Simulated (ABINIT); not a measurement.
# How the form of the self-energy moves the gap of RbCl (Pm-3m), part 3 of 3

How much does the gap of RbCl (Pm-3m) depend on the approximation to the self-energy?

ABINIT 10.8.3.22 (patched build); LDA and many-body steps on it, plane waves. Known limits of the many-body steps: not at the basis limit; no spin-orbit coupling; coarse k mesh.

So far. Step 10 (One-shot Hartree-Fock): Against G0W0 in ABINIT (2×2×2 mesh, 54 bands, screening to 122.5 eV, Godby-Needs plasmon pole), the gap moves by +6.468 eV. Step 12 (G0W0, contour deformation): Against G0W0 in ABINIT (2×2×2 mesh, 54 bands, screening to 122.5 eV, Godby-Needs plasmon pole), the gap moves by −0.094 eV.

**13. Screening, 2×2×2 mesh, 54 bands, screening to 122.5 eV**

This step: RPA screening on LDA, plane waves, norm-conserving pseudopotentials.

Contents of run.abi:

```
acell 3*1.0 Angstrom
rprim 
  3.935970510000 0.000000000000 0.000000000000
  0.000000000000 3.935970510000 0.000000000000
  0.000000000000 0.000000000000 3.935970510000
ntypat 2
znucl 37 17
natom 2
typat 1 2
xred 
  0.000000000000 0.000000000000 0.000000000000
  0.500000000000 0.500000000000 0.500000000000
pp_dirpath "pseudos"
pseudos "Rb.upf, Cl.upf"
ecut 24
ngkpt 2 2 2
nshiftk 1
shiftk 0 0 0
kptopt 1
chksymbreak 0
istwfk *1
occopt 1
irdwfk 1
optdriver 3
nband 54
ecuteps 4.5
inclvkb 2
awtr 1
symchi 1
gwcalctyp 1
nfreqre 0
nfreqim 16
indata_prefix "in"
outdata_prefix "out"
tmpdata_prefix "tmp"
```

Started as:

```bash
$ abinit run.abi > log
```

Numbers of over 12 decimals in the logs are rounded to 6 here.

The log of the run:

```text
.Version 10.8.3.22 of ABINIT. v10.8.2 released Aug 2026.

 Symmetries : space group Pm -3 m (#221); Bravais cP (primitive cubic)
[... echo of the input left out ...]
== DATASET  1 ==================================================================
-   mpi_nproc: 1, omp_nthreads: -1 (-1 if OMP is not activated)

--- !DatasetInfo
iteration_state: {dtset: 1, }
dimensions: {natom: 2, nkpt: 4, mband: 54, nsppol: 1, nspinor: 1, nspden: 1, mpw: 2360, }
cutoff_energies: {ecut:  24.0, pawecutdg:  -1.0, }
[...]
No. of calculated frequencies >  15, stop printing
 For q-point:  0.000010 0.000020 0.000030
  dielectric constant =   3.0912
  dielectric constant without local fields =   3.5818

  Average fulfillment of the sum rule on Im[epsilon] for q-point    1 :     63.49  [%]
[... wings left out ...]
  q-point number  2        q = ( 0.500000, 0.000000, 0.000000) [r.l.u.]
--------------------------------------------------------------------------------
[... chi0 elements left out ...]
  [... further frequencies ...]

 No. of calculated frequencies >  15, stop printing
  Average fulfillment of the sum rule on Im[epsilon] for q-point    2 :     73.98  [%]

 [... 2 further q-points ...]
```

The job ended after 9.4 s (1 MPI rank of Arm Neoverse V1, shared host; peak memory 0.12 GiB).

This step gave:

```yaml
eps_infinity_with_local_fields_on_this_mesh_along_the_program_s_q_direction: 3.091
the_same_without_local_fields: 3.582
plasma_frequency: 19.02 eV
plane_waves_in_the_screening_matrix: 179
```

**14. G0W0, analytic continuation**

This step: G0W0 on LDA, plane waves, norm-conserving pseudopotentials.

Changes to run.abi since step 13:

```diff
@@ -23,11 +23,18 @@
 irdwfk 1
-optdriver 3
+optdriver 4
 nband 54
+gwcalctyp 1
+ecutsigx 24
+symsigma 1
+nkptgw 2
+kptgw 
+  0.5000000000 0.5000000000 0.0000000000
+  0.0000000000 0.0000000000 0.0000000000
+bdgw 
+  6 10
+  6 11
 ecuteps 4.5
-inclvkb 2
-awtr 1
-symchi 1
-gwcalctyp 1
-nfreqre 0
-nfreqim 16
+irdscr 1
+nomegasi 12
+omegasimax 25 eV
 indata_prefix "in"
```

Started as:

```bash
$ abinit run.abi > log
```

The log of the run:

```text
.Version 10.8.3.22 of ABINIT. v10.8.2 released Aug 2026.

 Symmetries : space group Pm -3 m (#221); Bravais cP (primitive cubic)
[... echo of the input left out ...]
== DATASET  1 ==================================================================
-   mpi_nproc: 1, omp_nthreads: -1 (-1 if OMP is not activated)

--- !DatasetInfo
iteration_state: {dtset: 1, }
dimensions: {natom: 2, nkpt: 4, mband: 54, nsppol: 1, nspinor: 1, nspden: 1, mpw: 2360, }
cutoff_energies: {ecut:  24.0, pawecutdg:  -1.0, }
[...]
Band     E0 <VxcDFT>   SigX SigC(E0)      Z dSigC/dE  Sig(E)    E-E0       E
[...]
11   3.666  -8.181  -3.334  -2.996   0.849  -0.177  -6.628   1.553   5.219
       11   0.000   0.000   0.000  -0.020  -0.011  -0.015  -0.045  -0.045  -0.045

== END DATASET(S) ==============================================================
================================================================================

 -outvars: echo values of variables after computation  --------
           etotal      0.0000000000E+00
            nband          54
             nkpt           4
          spgroup         221
 [... the other variables as echoed above ...]

 Calculation completed.
```

Run time: 7.2 s. Hardware: 1 MPI rank; peak memory 0.17 GiB.

Numbers from this step:

```yaml
g0w0_gap_on_the_points_computed: 7.164 eV
starting_gap_on_the_mesh: 4.523 eV
k_of_the_valence_top: 0.5, 0.5, 0
k_of_the_conduction_bottom: 0, 0, 0
least_direct_g0w0_gap_on_the_computed_points: 7.255 eV
```

Against G0W0 in ABINIT (2×2×2 mesh, 54 bands, screening to 122.5 eV, Godby-Needs plasmon pole), the gap moves by −0.112 eV.

**15. Side by side**

Times are wall times on 1 MPI rank of Arm Neoverse V1, shared host, good to a factor of about two. A run's time includes the screening step that it read.

| run | mesh | bands | screening cutoff (eV) | DFT gap (eV) | gap on the mesh (eV) | direct (eV) | ε∞ used | time |
| --- | --- | --- | --- | --- | --- | --- | --- | --- |
| G0W0, Godby-Needs plasmon pole | 2×2×2 | 54 | 122.5 | 4.523 | 7.276 | 7.368 | 3.09 | 12 s |
| G0W0, Hybertsen-Louie plasmon pole | 2×2×2 | 54 | 122.5 | 4.523 | 7.508 | 7.595 | 3.09 | 11 s |
| G0W0, von der Linden-Horsch plasmon pole | 2×2×2 | 54 | 122.5 | 4.523 | 7.430 | 7.525 | 3.09 | 8.5 s |
| G0W0, Engel-Farid plasmon pole | 2×2×2 | 54 | 122.5 | 4.523 | 7.339 | 7.431 | 3.09 | 8.5 s |
| one-shot SEX | 2×2×2 | 54 | 122.5 | 4.523 | 5.448 | 5.596 | 3.09 | 7.1 s |
| one-shot COHSEX | 2×2×2 | 54 | 122.5 | 4.523 | 8.740 | 8.816 | 3.09 | 7.1 s |
| one-shot Hartree-Fock | 2×2×2 | - | - | 4.523 | 13.744 | 13.812 | - | 2.3 s |
| G0W0, contour deformation | 2×2×2 | 54 | 122.5 | 4.523 | 7.182 | 7.274 | 3.09 | 12 s |
| G0W0, analytic continuation | 2×2×2 | 54 | 122.5 | 4.523 | 7.164 | 7.255 | 3.09 | 17 s |

**16. What came out**

| Quantity | Value |
| --- | --- |
| G0W0, Godby-Needs plasmon pole | 7.276 eV |
| G0W0, Hybertsen-Louie plasmon pole | 7.508 eV |
| G0W0, von der Linden-Horsch plasmon pole | 7.430 eV |
| G0W0, Engel-Farid plasmon pole | 7.339 eV |
| one-shot SEX | 5.448 eV |
| one-shot COHSEX | 8.740 eV |
| one-shot Hartree-Fock | 13.744 eV |
| G0W0, contour deformation | 7.182 eV |
| G0W0, analytic continuation | 7.164 eV |
| known limits | not at the basis limit; no spin-orbit coupling; coarse k mesh |

**Reading.** G0W0, Hybertsen-Louie plasmon pole: +0.232 eV against G0W0, Godby-Needs plasmon pole. G0W0, von der Linden-Horsch plasmon pole: +0.154 eV against G0W0, Godby-Needs plasmon pole. G0W0, Engel-Farid plasmon pole: +0.063 eV against G0W0, Godby-Needs plasmon pole. One-shot SEX: −1.828 eV against G0W0, Godby-Needs plasmon pole. One-shot COHSEX: +1.464 eV against G0W0, Godby-Needs plasmon pole. One-shot Hartree-Fock: +6.468 eV against G0W0, Godby-Needs plasmon pole. G0W0, contour deformation: −0.094 eV against G0W0, Godby-Needs plasmon pole. G0W0, analytic continuation: −0.112 eV against G0W0, Godby-Needs plasmon pole. Bare exchange alone opens the gap to 13.74 eV; against G0W0, correlation takes back 6.47 eV. Static COHSEX lies above G0W0: it lacks the factor Z and overstates the Coulomb hole of the filled states. Bands and cutoff are finite, so the gap is not at the basis limit. The miss can reach some tenths of an eV and take either sign; the mesh is an error of its own. In the G0W0 runs levels were corrected at 2 k points alone, so a gap called «on the mesh» is the least over those, and an edge elsewhere would be missed. The 2×2×2 mesh is coarse for this cell, which bears on the long-range parts of exchange and screening. The many-body steps are scalar-relativistic: spin-orbit coupling is not in them.

[Paths, hosts, dates, memory and timing lines, banners, echoed tables and standing remarks are left out of the program output.]

[Logs are printed without paths, hosts, clocks, repeated set-up lines and the standing remarks that a program may print on its own settings, such as how far it seeks lower states.]

[Runs of the session that timed out or met a known fault of the program may be left out.]

[Hosts, paths, dates, database ids (printed as entryN), source tags and the programs' standing remarks are cut or masked in the printed files.]

[G0W0 gaps are taken among the corrected bands and points alone; a level outside them can change the order at an edge.]

[Where the unnamed code stands beside ABINIT at settings called matched, ABINIT's density can come from a denser mesh and the files from another edition; pairs whose starting gaps differed by over 0.03 eV were left out, so agreement reads better than it is.]
